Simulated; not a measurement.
# Charge state −1 of H_i (bond centre, by O) in SrO (Fm-3m)

One charge state (−1) of a hydrogen interstitial in SrO (Fm-3m), run in a cell of 54 host atoms with 1 H put in.

Method: plane-wave PAW DFT, r2SCAN and PBEsol; relaxation and single points of a defect supercell at fixed charge in a uniform background.

## Step 1: Set-up

The cell holds 55 atoms: 27 Sr, 27 O and 1 H. Cell: a = 10.947 Å, b = 10.947 Å, c = 10.947 Å, α = 60.0°, β = 60.0°, γ = 60.0°. It derives from SrO (space group Fm-3m). Nearest the centre at fractional (0.583, 0.583, 0.417): H55 at 0.00 Å, Sr27 at 1.29 Å, O52 at 1.29 Å, O34 at 2.88 Å, O36 at 2.88 Å, O46 at 2.88 Å, O48 at 2.88 Å, Sr31 at 2.88 Å. The cell carries charge −1.

Structure file:

```xyz
55
Lattice="0.0000 7.7404 7.7404 7.7404 0.0000 7.7404 7.7404 7.7404 0.0000" Properties=species:S:1:pos:R:3 pbc="T T T"
Sr    2.5801    2.5801    2.5801
O     0.0000    0.0000    0.0000
Sr    5.1603    5.1603    2.5801
O     2.5801    2.5801    0.0000
Sr    7.7404    7.7404    2.5801
O     5.1603    5.1603    0.0000
Sr    5.1603    2.5801    5.1603
O     2.5801    0.0000    2.5801
Sr    7.7404    5.1603    5.1603
O     5.1603    2.5801    2.5801
Sr   10.3205    7.7404    5.1603
O     7.7404    5.1603    2.5801
Sr    7.7404    2.5801    7.7404
O     5.1603    0.0000    5.1603
Sr   10.3205    5.1603    7.7404
O     7.7404    2.5801    5.1603
Sr   12.9007    7.7404    7.7404
O    10.3205    5.1603    5.1603
Sr    2.5801    5.1603    5.1603
O     0.0000    2.5801    2.5801
Sr    5.1603    7.7404    5.1603
O     2.5801    5.1603    2.5801
Sr    7.7404   10.3205    5.1603
O     5.1603    7.7404    2.5801
Sr    5.1603    5.1603    7.7404
O     2.5801    2.5801    5.1603
Sr    7.7404    7.7404    7.7404
O     5.1603    5.1603    5.1603
Sr   10.3205   10.3205    7.7404
O     7.7404    7.7404    5.1603
Sr    7.7404    5.1603   10.3205
O     5.1603    2.5801    7.7404
Sr   10.3205    7.7404   10.3205
O     7.7404    5.1603    7.7404
Sr   12.9007   10.3205   10.3205
O    10.3205    7.7404    7.7404
Sr    2.5801    7.7404    7.7404
O     0.0000    5.1603    5.1603
Sr    5.1603   10.3205    7.7404
O     2.5801    7.7404    5.1603
Sr    7.7404   12.9007    7.7404
O     5.1603   10.3205    5.1603
Sr    5.1603    7.7404   10.3205
O     2.5801    5.1603    7.7404
Sr    7.7404   10.3205   10.3205
O     5.1603    7.7404    7.7404
Sr   10.3205   12.9007   10.3205
O     7.7404   10.3205    7.7404
Sr    7.7404    7.7404   12.9007
O     5.1603    5.1603   10.3205
Sr   10.3205   10.3205   12.9007
O     7.7404    7.7404   10.3205
Sr   12.9007   12.9007   12.9007
O    10.3205   10.3205   10.3205
H     7.7404    7.7404    9.0305
```

Screening for the image-charge correction: ε∞ = 3.86, ε0 = 21.43, computed on the host (DFPT, PBEsol, on the r2SCAN cell), and a cell off the functional's own equilibrium shifts the ionic part.

The cell's shortest repeat is 10.9 Å.

## Step 2: Relaxation, r2SCAN

Each atom starts 0.05 Å or so off its site in a random direction: a symmetric start keeps its symmetry, and would miss off-centre moves and Jahn–Teller distortions. Forces are taken at one point at (¼, ¼, ¼). The cell holds 1 electron more than the neutral one, with a uniform background that keeps it neutral on the whole.

qm1.relax/input.yaml reads:

```yaml
crystal:
  lattice:
    - [0.0, 2.58013597, 2.58013597]
    - [2.58013597, 0.0, 2.58013597]
    - [2.58013597, 2.58013597, 0.0]
  atoms:
    - { symbol: Sr, position: [0.5, 0.5, 0.5] }
    - { symbol: O, position: [0.0, 0.0, 0.0] }
  supercell: [3, 3, 3]
  defects:
    - { interstitial: { symbol: H, position: [0.583333, 0.583333, 0.416667] } }
total_charge: -1
basis:
  ecutwfc: 500
  xc_grid: 2
hamiltonian:
  xc: r2scan
  pseudopotentials: { kind: paw, paw: { folder: soft_1 } }
kpoints:
  mp_grid: { grid: [1, 1, 1], shift: [0.25, 0.25, 0.25] }
scf:
  occupations: { method: fixed }
  max_iter: 60
output:
  forces: true
  charged_corrections: { epsilon: 3.86, static_epsilon: 21.43 }
relax:
  f_tol: 0.02
  max_steps: 80
  random_displacement: { amplitude: 0.05, seed: 1766 }
checkpoint:
  write: "../qm1.relax.run"
  compress: false
  write_wavefunctions: true
  write_every: 100000
```

Started as:

```console
dft run input.yaml --threads 4 --pin off --max-ram 15073MiB --backend cpu --events-out ev --progress --plain --runs-dir out
```

Numbers of over 12 decimals in the logs are rounded to 6 here.

The program printed:

```text
[... repeated set-up lines and file paths are left out, and long positions are rounded to six places ...]
Engine: dft, aarch64-unknown-linux-gnu
Pseudopotentials: kind: paw
Pseudopotential: Sr, paw, valence charge 10, recommended cutoff 500 eV (meta_gga), soft_1/Sr.paw
Pseudopotential: O, paw, valence charge 6, recommended cutoff 500 eV (meta_gga), soft_1/O.paw
Pseudopotential: H, paw, valence charge 1, recommended cutoff 500 eV (meta_gga), soft_1/H.paw
Functional definition: r2SCAN
  parameter k0 = 0.174
  parameter k1 = 0.065
  parameter a1 = 4.9479
  exchange = r2scan_x(k0 = k0, k1 = k1, a1 = a1)
  correlation = r2scan_c
Crystal: 55 atoms, lattice volume = 927.516 Å³
Basis set: ecut = 500 eV, 23505 PW (Γ), exchange–correlation on 160×160×160 points (8 copies of the dense FFT grid, shifted against one another)
Bands: 272, of which v1, the nominal top of the filled ones, is band 217 counted from 1 (216 counted from 0)
Symmetry: 1 space group operations
k-points: 1
Non-local potential: Sr, projectors of the file, l = 0: 3, l = 1: 2, l = 2: 2
Non-local potential: O, projectors of the file, l = 0: 2, l = 1: 2, l = 2: 1
Non-local potential: H, projectors of the file, l = 0: 2, l = 1: 1
PAW form: soft (Blöchl's): semilocal exchange-correlation on the pseudo side does not see the compensation charge
PAW frozen core: Sr, regenerated for the run's functional (the file was generated under x = pbe(κ = 0.804, μ = 0.219515), c = pbe(β = 0.066725))
PAW frozen core: O, regenerated for the run's functional (the file was generated under x = pbe(κ = 0.804, μ = 0.219515), c = pbe(β = 0.066725))
PAW one-centre angular grid: Sr, 302 points (default); XC on 160 Gauss nodes
PAW one-centre angular grid: O, 302 points (default); XC on 160 Gauss nodes
PAW one-centre angular grid: H, 302 points (default); XC on 160 Gauss nodes
Initial density: superposition of atomic densities (chi_scale 0.1, normalization cell, long waves kept (reshape's long-wave potential 0.04 eV rms))
Initial wavefunctions: pseudopotential atomic-orbital guess
Functional: x = r2scan, c = r2scan; τ floored in thin density (d = 2e-4 eV/Å³)
SCF iter   1: F=—  HF=-111428.602974 eV  |F-HF|=—  |Δ(HF+E_count)|=         —  Δρ=8.15e-2  dr2=4.93e1  dr2_τ=2.06e0  ethr=3.10e-3  ⟨swp⟩=20.0  Hψ=2253  notcnv=0  defer=53
preconditioner: auto → Resta (q_TF=auto, 2.404 Å⁻¹)  ε∞=3.2  [insulator: Δε(μ)=0.048 eV  Ē_g=16.112 eV  n_scr=228 (ndim 8)  ℏωp=23.8 eV  f_vac=0.000  ε∞_Penn≈3.2]
SCF iter   2: F=—  HF=-111426.685877 eV  |F-HF|=—  |Δ(HF+E_count)|=    1.92e0  Δρ=3.94e-2  dr2=1.78e1  dr2_τ=2.19e0  ethr=3.10e-3  ⟨swp⟩=7.0  Hψ=582  notcnv=0  defer=52
SCF iter   3: F=—  HF=-111425.997529 eV  |F-HF|=—  |Δ(HF+E_count)|=   6.88e-1  Δρ=1.88e-2  dr2=4.67e0  dr2_τ=2.85e-1  ethr=3.10e-3  ⟨swp⟩=6.0  Hψ=500  notcnv=0  defer=53
SCF iter   4: F=—  HF=-111426.490767 eV  |F-HF|=—  |Δ(HF+E_count)|=   4.93e-1  Δρ=1.31e-2  dr2=1.78e0  dr2_τ=1.64e-1  ethr=1.08e-3  ⟨swp⟩=7.0  Hψ=686  notcnv=0  defer=53
SCF iter   5: F=—  HF=-111426.620249 eV  |F-HF|=—  |Δ(HF+E_count)|=   1.29e-1  Δρ=3.89e-3  dr2=1.28e-1  dr2_τ=1.02e-2  ethr=4.10e-4  ⟨swp⟩=4.0  Hψ=487  notcnv=0  defer=53
SCF iter   6: F=—  HF=-111426.638271 eV  |F-HF|=—  |Δ(HF+E_count)|=   1.80e-2  Δρ=2.02e-3  dr2=5.06e-2  dr2_τ=3.17e-3  ethr=2.95e-5  ⟨swp⟩=7.0  Hψ=505  notcnv=0  defer=53
SCF iter   7: F=—  HF=-111426.637126 eV  |F-HF|=—  |Δ(HF+E_count)|=   1.15e-3  Δρ=5.59e-4  dr2=2.69e-3  dr2_τ=2.20e-4  ethr=1.17e-5  ⟨swp⟩=4.0  Hψ=378  notcnv=0  defer=53
SCF iter   8: F=—  HF=-111426.639037 eV  |F-HF|=—  |Δ(HF+E_count)|=   1.91e-3  Δρ=1.85e-4  dr2=3.71e-4  dr2_τ=3.17e-5  ethr=6.20e-7  ⟨swp⟩=4.0  Hψ=496  notcnv=0  defer=53
SCF iter   9: F=—  HF=-111426.639130 eV  |F-HF|=—  |Δ(HF+E_count)|=   9.27e-5  Δρ=2.15e-4  dr2=7.91e-4  dr2_τ=2.81e-5  ethr=8.56e-8  ⟨swp⟩=6.0  Hψ=442  notcnv=0  defer=53
SCF iter  10: F=—  HF=-111426.639095 eV  |F-HF|=—  |Δ(HF+E_count)|=   3.44e-5  Δρ=9.48e-5  dr2=8.11e-5  dr2_τ=4.18e-6  ethr=8.56e-8  ⟨swp⟩=4.0  Hψ=305  notcnv=0  defer=53
SCF iter  11: F=—  HF=-111426.639088 eV  |F-HF|=—  |Δ(HF+E_count)|=   7.14e-6  Δρ=2.93e-5  dr2=1.24e-5  dr2_τ=5.99e-7  ethr=1.87e-8  ⟨swp⟩=4.0  Hψ=494  notcnv=0  defer=53
SCF iter  12: F=-111426.639086 eV  HF=-111426.639087 eV  |F-HF|=1.13e-6  |Δ(HF+E_count)|=   1.17e-6  Δρ=1.11e-5  dr2=1.46e-6  dr2_τ=6.89e-8  ethr=2.30e-9  ⟨swp⟩=9.0  Hψ=878  notcnv=0
SCF 1 converged in 12 iterations: F = -111426.639086 eV  dr2 = 1.46e-6
  greatest PAW one-centre occupation: 0.989 electrons in one spin orbital (limit 2), on the Sr atom at site 36 (counted from 0), in its partial waves of l = 0
relax step   1: F+E_penalty+E_count = -111426.63908599 eV  Δ(F+E_penalty+E_count) = +0.000e0 eV  max|allowed force component| = 1.523e1 eV/Å  Δτ_max = 0.0000 Å  (12 SCF iters, dr2 threshold 1.00e-5 eV, accepted)
[... the SCF cycles and remarks between the steps are left out from here to the last step ...]
relax step   2: F+E_penalty+E_count = -111430.17604662 eV  Δ(F+E_penalty+E_count) = -3.537e0 eV  max|allowed force component| = 7.028e0 eV/Å  Δτ_max = 0.1914 Å  (7 SCF iters, dr2 threshold 1.00e-4 eV, accepted)
relax step   3: F+E_penalty+E_count = -111431.51457750 eV  Δ(F+E_penalty+E_count) = -1.339e0 eV  max|allowed force component| = 3.380e0 eV/Å  Δτ_max = 0.1945 Å  (6 SCF iters, dr2 threshold 1.00e-4 eV, accepted)
relax step   4: F+E_penalty+E_count = -111432.13453582 eV  Δ(F+E_penalty+E_count) = -6.200e-1 eV  max|allowed force component| = 1.372e0 eV/Å  Δτ_max = 0.1949 Å  (6 SCF iters, dr2 threshold 1.00e-4 eV, accepted)
relax step   5: F+E_penalty+E_count = -111432.46517948 eV  Δ(F+E_penalty+E_count) = -3.306e-1 eV  max|allowed force component| = 7.114e-1 eV/Å  Δτ_max = 0.1949 Å  (6 SCF iters, dr2 threshold 1.00e-4 eV, accepted)
relax step   6: F+E_penalty+E_count = -111432.67347281 eV  Δ(F+E_penalty+E_count) = -2.083e-1 eV  max|allowed force component| = 7.342e-1 eV/Å  Δτ_max = 0.2000 Å  (6 SCF iters, dr2 threshold 8.34e-5 eV, accepted)
relax step   7: F+E_penalty+E_count = -111432.90158440 eV  Δ(F+E_penalty+E_count) = -2.281e-1 eV  max|allowed force component| = 1.528e0 eV/Å  Δτ_max = 0.1957 Å  (7 SCF iters, dr2 threshold 1.00e-4 eV, accepted)
relax step   8: F+E_penalty+E_count = -111433.48135049 eV  Δ(F+E_penalty+E_count) = -5.798e-1 eV  max|allowed force component| = 2.126e0 eV/Å  Δτ_max = 0.1947 Å  (6 SCF iters, dr2 threshold 1.00e-4 eV, accepted)
relax step   9: F+E_penalty+E_count = -111434.07464264 eV  Δ(F+E_penalty+E_count) = -5.933e-1 eV  max|allowed force component| = 2.042e0 eV/Å  Δτ_max = 0.1916 Å  (5 SCF iters, dr2 threshold 1.00e-4 eV, accepted)
relax step  10: F+E_penalty+E_count = -111434.59594665 eV  Δ(F+E_penalty+E_count) = -5.213e-1 eV  max|allowed force component| = 1.493e0 eV/Å  Δτ_max = 0.1949 Å  (5 SCF iters, dr2 threshold 1.00e-4 eV, accepted)
relax step  11: F+E_penalty+E_count = -111434.91270541 eV  Δ(F+E_penalty+E_count) = -3.168e-1 eV  max|allowed force component| = 9.259e-1 eV/Å  Δτ_max = 0.1914 Å  (5 SCF iters, dr2 threshold 1.00e-4 eV, accepted)
relax step  12: F+E_penalty+E_count = -111435.12447791 eV  Δ(F+E_penalty+E_count) = -2.118e-1 eV  max|allowed force component| = 4.720e-1 eV/Å  Δτ_max = 0.2000 Å  (6 SCF iters, dr2 threshold 1.00e-4 eV, accepted)
relax step  13: F+E_penalty+E_count = -111435.25341493 eV  Δ(F+E_penalty+E_count) = -1.289e-1 eV  max|allowed force component| = 9.637e-2 eV/Å  Δτ_max = 0.2000 Å  (6 SCF iters, dr2 threshold 5.79e-5 eV, accepted)
relax step  14: F+E_penalty+E_count = -111435.26435666 eV  Δ(F+E_penalty+E_count) = -1.094e-2 eV  max|allowed force component| = 5.433e-3 eV/Å  Δτ_max = 0.0608 Å  (6 SCF iters, dr2 threshold 5.80e-7 eV, accepted)
iter 1 solved again at ethr=6.86e-11 eV; its pass at ethr=3.10e-3 eV (dr2=2.98e-7 eV) is discarded
SCF iter   1: F=—  HF=-111435.264357 eV  |F-HF|=—  |Δ(HF+E_count)|=         —  Δρ=6.45e-6  dr2=2.98e-7  dr2_τ=3.26e-8  ethr=6.86e-11  ⟨swp⟩=1.0  Hψ=660  notcnv=0  defer=49
SCF iter   2: F=-111435.264357 eV  HF=-111435.264357 eV  |F-HF|=1.64e-8  |Δ(HF+E_count)|=   3.10e-8  Δρ=2.88e-6  dr2=6.15e-8  dr2_τ=9.15e-9  ethr=2.30e-11  ⟨swp⟩=3.0  Hψ=979  notcnv=0
SCF 15 converged in 2 iterations: F = -111435.264357 eV  dr2 = 6.15e-8
relax step  15: F+E_penalty+E_count = -111435.26435677 eV  Δ(F+E_penalty+E_count) = -1.070e-7 eV  max|allowed force component| = 5.370e-3 eV/Å  Δτ_max = 0.0000 Å  (2 SCF iters, accepted)
NSCF: frozen V_eff on 1 k-points
the band table was solved once a step of the walk had ended and its energy, with any forces and stress, was formed, with the checks that follow a solve (1441 applications of the Hamiltonian). They found nothing against the state; [...]
iter 1 solved again at ethr=1.43e-11 eV; its pass at ethr=3.10e-3 eV (dr2=6.21e-8 eV) is discarded
SCF iter   1: F=—  HF=-111435.264357 eV  |F-HF|=—  |Δ(HF+E_count)|=         —  Δρ=2.89e-6  dr2=6.17e-8  dr2_τ=9.18e-9  ethr=1.43e-11  ⟨swp⟩=1.0  Hψ=755  notcnv=0
SCF iter   2: F=-111435.264357 eV  HF=-111435.264357 eV  |F-HF|=1.04e-8  |Δ(HF+E_count)|=   1.74e-8  Δρ=1.63e-6  dr2=2.17e-8  dr2_τ=1.45e-9  ethr=1.42e-11  ⟨swp⟩=4.0  Hψ=761  notcnv=0
SCF 16 converged in 2 iterations: F = -111435.264357 eV  dr2 = 2.17e-8
NSCF: frozen V_eff on 1 k-points
the band table was solved once a step of the walk had ended and its energy, with any forces and stress, was formed, with the checks that follow a solve (962 applications of the Hamiltonian). They found nothing against the state; [...]
SCF converged after 2 iterations
Free energy (F): -111435.264357 eV
Harris-Foulkes:  -111435.264357 eV  (|F-HF|=1.04e-8)
Internal energy: -111435.264357 eV  (E = F + TS)
E sigma→0 (E₀):  -111435.264357 eV
Fermi energy:    8.582973 eV
--- Per-component energies (eV) ---
  E_band       = -1904.749800
  E_kinetic    = 10987.847118
  E_local      = -23937.895830  (includes V_loc(G=0)·N_el)
  E_nonlocal   = 7679.053700
  E_hartree    = 6397.172057
  E_xc         = -6449.347991
  E_vxc        = -7476.405543  (∫ρ·V_xc dr)
  E_paw        = -77661.974447  (= ΣΔE_a)
  E_vpaw       = -2379.747689  (= ΣTr[D̂ρ^β])
  E_aug_tail   = 0.007338  (compensation charges beyond the density's cutoff)
  E_vtau       = 428.049099  (kinetic-family band-sum trace: ∫τ·v_τ [+ j·A + Jᵃ·Aᵃ] dr)
  E_ewald      = -28445.320915
  E_core_change = -4.805388  (= ΣΔE_core)
  E_smearing   = -0.000000  (= −TS)
  E_closure    = 0.000000  (closes the sum)
  E_deformation_potential = -18.614912  (in the stress; not in F)
  Σ components = -111435.264357   (vs F -111435.264357, Δ=0.00e0)
--- Forces (eV/Å), atoms counted from 1 ---
  atom   1  Sr    -0.00098839     0.00002957     0.00075988
  atom   2  O     -0.00020736    -0.00009536     0.00135610
  [... 24 atoms left out ...]
  atom  27  Sr     0.00083299     0.00147421    -0.00035447
  [... 3 atoms left out ...]
  atom  31  Sr    -0.00027058    -0.00094757    -0.00031387
  [... 1 atom left out ...]
  atom  33  Sr     0.00175817    -0.00183209     0.00096193
  atom  34  O     -0.00038994    -0.00038286     0.00034367
  [... 1 atom left out ...]
  atom  36  O      0.00258809    -0.00276559    -0.00272819
  [... 6 atoms left out ...]
  atom  43  Sr    -0.00111239    -0.00002332    -0.00066623
  [... 2 atoms left out ...]
  atom  46  O     -0.00063100    -0.00026092     0.00107015
  [... 1 atom left out ...]
  atom  48  O     -0.00303402     0.00314986    -0.00257081
  [... 3 atoms left out ...]
  atom  52  O      0.00172869     0.00123020    -0.00142904
  [... 2 atoms left out ...]
  atom  55  H     -0.00267307     0.00149989    -0.00543926
  max |Σ_I F_I| component: 4.55e-3 eV/Å
--- Charged-cell corrections in eV (Makov–Payne, q = -1.000 e, ε = 21.430) ---
  F (periodic)     = -111435.264357  (uncorrected; the corrections below are reported, never added to it)
  E_corr1          = +0.099502  (monopole, q²α_M/2εL)
  F Makov-Payne    = -111435.164855  (F + E_corr1; no measured alignment; for a localised charge, not one spread in a band: unchecked)
  no potential alignment in this run, which stands beside a crystal: run the host's input off dft write-host-input, and read the two finished runs by dft place-levels (neither reads a slab, a wire or a sheet, whose cell leaves a vacuum)
--- Band table (eV) ---
  k-point 0: bands = ["-25.8885", "-25.8670", "-25.8322", "-25.8251", [... 264 left out ...] "15.5601", "15.5605", "15.8361", "15.9305"]
--- Relaxed structure (15 steps of the walk, 15 accepted, 0 SCFs on fresh bases) ---
  F+E_penalty+E_count = -111435.26435677 eV   max|allowed force component| = 5.370e-3 eV/Å
  atoms:
    - { symbol: Sr, position: [0.167095, 0.166524, 0.163936] }
    - { symbol: O, position: [0.001351, 0.000752, -0.001803] }
    [... 24 atoms left out ...]
    - { symbol: Sr, position: [0.502227, 0.501675, 0.498923] }
    [... 3 atoms left out ...]
    - { symbol: Sr, position: [0.501198, 0.833498, 0.162836] }
    [... 1 atom left out ...]
    - { symbol: Sr, position: [0.502329, 0.827923, 0.499024] }
    - { symbol: O, position: [0.333739, 0.666421, 0.330534] }
    [... 1 atom left out ...]
    - { symbol: O, position: [0.308223, 0.675252, 0.672644] }
    [... 6 atoms left out ...]
    - { symbol: Sr, position: [0.834089, 0.500611, 0.162844] }
    [... 2 atoms left out ...]
    - { symbol: O, position: [0.666997, 0.333154, 0.330551] }
    [... 1 atom left out ...]
    - { symbol: O, position: [0.675827, 0.307684, 0.672630] }
    [... 3 atoms left out ...]
    - { symbol: O, position: [0.675965, 0.675343, 0.304699] }
    [... 2 atoms left out ...]
    - { symbol: H, position: [0.583804, 0.583350, 0.580188] }
```

It took 4.8 min on 4 threads of Arm Neoverse V1, shared host; peak memory 2.2 GiB; 19 min of CPU time.

Step by step:

| step | energy less that of the first step (eV) | largest force component (eV/Å) |
| --- | --- | --- |
| 1 | 0.0000 | 15.2309 |
| 2 | -3.5370 | 7.0280 |
| 3 | -4.8755 | 3.3802 |
| 4 | -5.4955 | 1.3721 |
| 5 | -5.8261 | 0.7114 |
| 6 | -6.0344 | 0.7342 |
| 7 | -6.2625 | 1.5281 |
| 8 | -6.8423 | 2.1264 |
| 9 | -7.4356 | 2.0419 |
| 10 | -7.9569 | 1.4932 |
| 11 | -8.2736 | 0.9259 |
| 12 | -8.4854 | 0.4720 |
| 13 | -8.6143 | 0.0964 |
| 14 | -8.6253 | 0.0054 |
| 15 | -8.6253 | 0.0054 |

The atoms that moved most (Å, from the sites as typed, ahead of the random displacement, the mean shift of all atoms taken out):

| atom | dx | dy | dz | length |
| --- | --- | --- | --- | --- |
| H55 | 1.264 | 1.263 | 0.000 | 1.787 |
| O52 | -0.156 | -0.156 | 0.136 | 0.259 |
| O36 | 0.111 | -0.155 | -0.132 | 0.231 |
| O48 | -0.154 | 0.111 | -0.131 | 0.231 |
| O54 | 0.109 | 0.109 | 0.132 | 0.203 |
| Sr29 | -0.053 | -0.053 | 0.029 | 0.080 |
| Sr45 | 0.004 | -0.052 | -0.028 | 0.059 |
| Sr33 | -0.051 | 0.004 | -0.027 | 0.058 |

The largest force component ends at 0.0054 eV/Å, within the tolerance of 0.02 eV/Å. The energy fell by 8.63 eV, counted from the randomly displaced start.

Neighbours of H55 at the end:

| atom | distance (Å) |
| --- | --- |
| Sr27 | 2.185 |
| Sr33 | 2.186 |
| Sr45 | 2.187 |
| Sr29 | 2.187 |
| O52 | 2.462 |
| O36 | 2.463 |
| O48 | 2.464 |
| O54 | 2.468 |

(Continued in part 2 of 2.)

[Logs are printed without paths, hosts, clocks, repeated set-up lines and the standing remarks that a program may print on its own settings, such as how far it seeks lower states.]

[Hosts, paths, dates, database ids (printed as entryN), source tags and the programs' standing remarks are cut or masked in the printed files.]

[A defect's name tells the site on which it was built; relaxed atoms can leave that site.]

[For some hosts the program warned that the k-mesh of the response run may be too coarse for force constants and the static dielectric constant; such warnings are not shown here.]
